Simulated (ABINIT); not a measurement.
An input for ABINIT 10.8.3 (BeSe (F-43m)):

```
acell 3*1.0 Angstrom
rprim 
  -0.000000000000 2.535000000000 2.535000000000
  2.535000000000 0.000000000000 2.535000000000
  2.535000000000 2.535000000000 -0.000000000000
ntypat 2
znucl 4 34
natom 2
typat 1 2
xred 
  0.000000000000 0.000000000000 0.000000000000
  0.250000000000 0.250000000000 0.250000000000
pp_dirpath "pseudos"
pseudos "Be.upf, Se.upf"
ecut 39
ngkpt 4 4 4
nshiftk 1
shiftk 0 0 0
kptopt 1
chksymbreak 0
istwfk *1
occopt 1
irdwfk 1
optdriver 4
nband 28
gwcalctyp 27
ecutsigx 39
symsigma 0
nkptgw 8
kptgw 
  0.0000000000 0.0000000000 0.0000000000
  0.2500000000 0.0000000000 0.0000000000
  0.5000000000 0.0000000000 0.0000000000
  0.2500000000 0.2500000000 0.0000000000
  0.5000000000 0.2500000000 0.0000000000
  -0.2500000000 0.2500000000 0.0000000000
  0.5000000000 0.5000000000 0.0000000000
  -0.2500000000 0.5000000000 0.2500000000
bdgw 
  1 20
  1 20
  1 20
  1 20
  1 20
  1 20
  1 20
  1 20
ecuteps 3.2
irdscr 1
irdqps 1
indata_prefix "in"
outdata_prefix "out"
tmpdata_prefix "tmp"
```

The database entry behind the starting cell differs from later determinations by our own check (about 1.3 % short), so it need not match the best structure at ambient conditions.

```sh
OMP_NUM_THREADS=1 mpirun -n 4 abinit run.abi > log
```

**Question.** How long will it take on 4 MPI ranks of Arm Neoverse V2, shared host, and how much memory?

It took 35 s; on shared hardware allow 17 s to 69 s. Peak host memory was 1.1 GiB.

[Paths, hosts, dates, memory and timing lines, banners, echoed tables and standing remarks are left out of the program output.]

[Logs are printed without paths, hosts, clocks, repeated set-up lines and the standing remarks that a program may print on its own settings, such as how far it seeks lower states.]

[Runs of the session that timed out or met a known fault of the program may be left out.]

[Hosts, paths, dates, database ids (printed as entryN), source tags and the programs' standing remarks are cut or masked in the printed files.]

[G0W0 gaps are taken among the corrected bands and points alone; a level outside them can change the order at an edge.]

[Where the unnamed code stands beside ABINIT at settings called matched, ABINIT's density can come from a denser mesh and the files from another edition; pairs whose starting gaps differed by over 0.03 eV were left out, so agreement reads better than it is.]
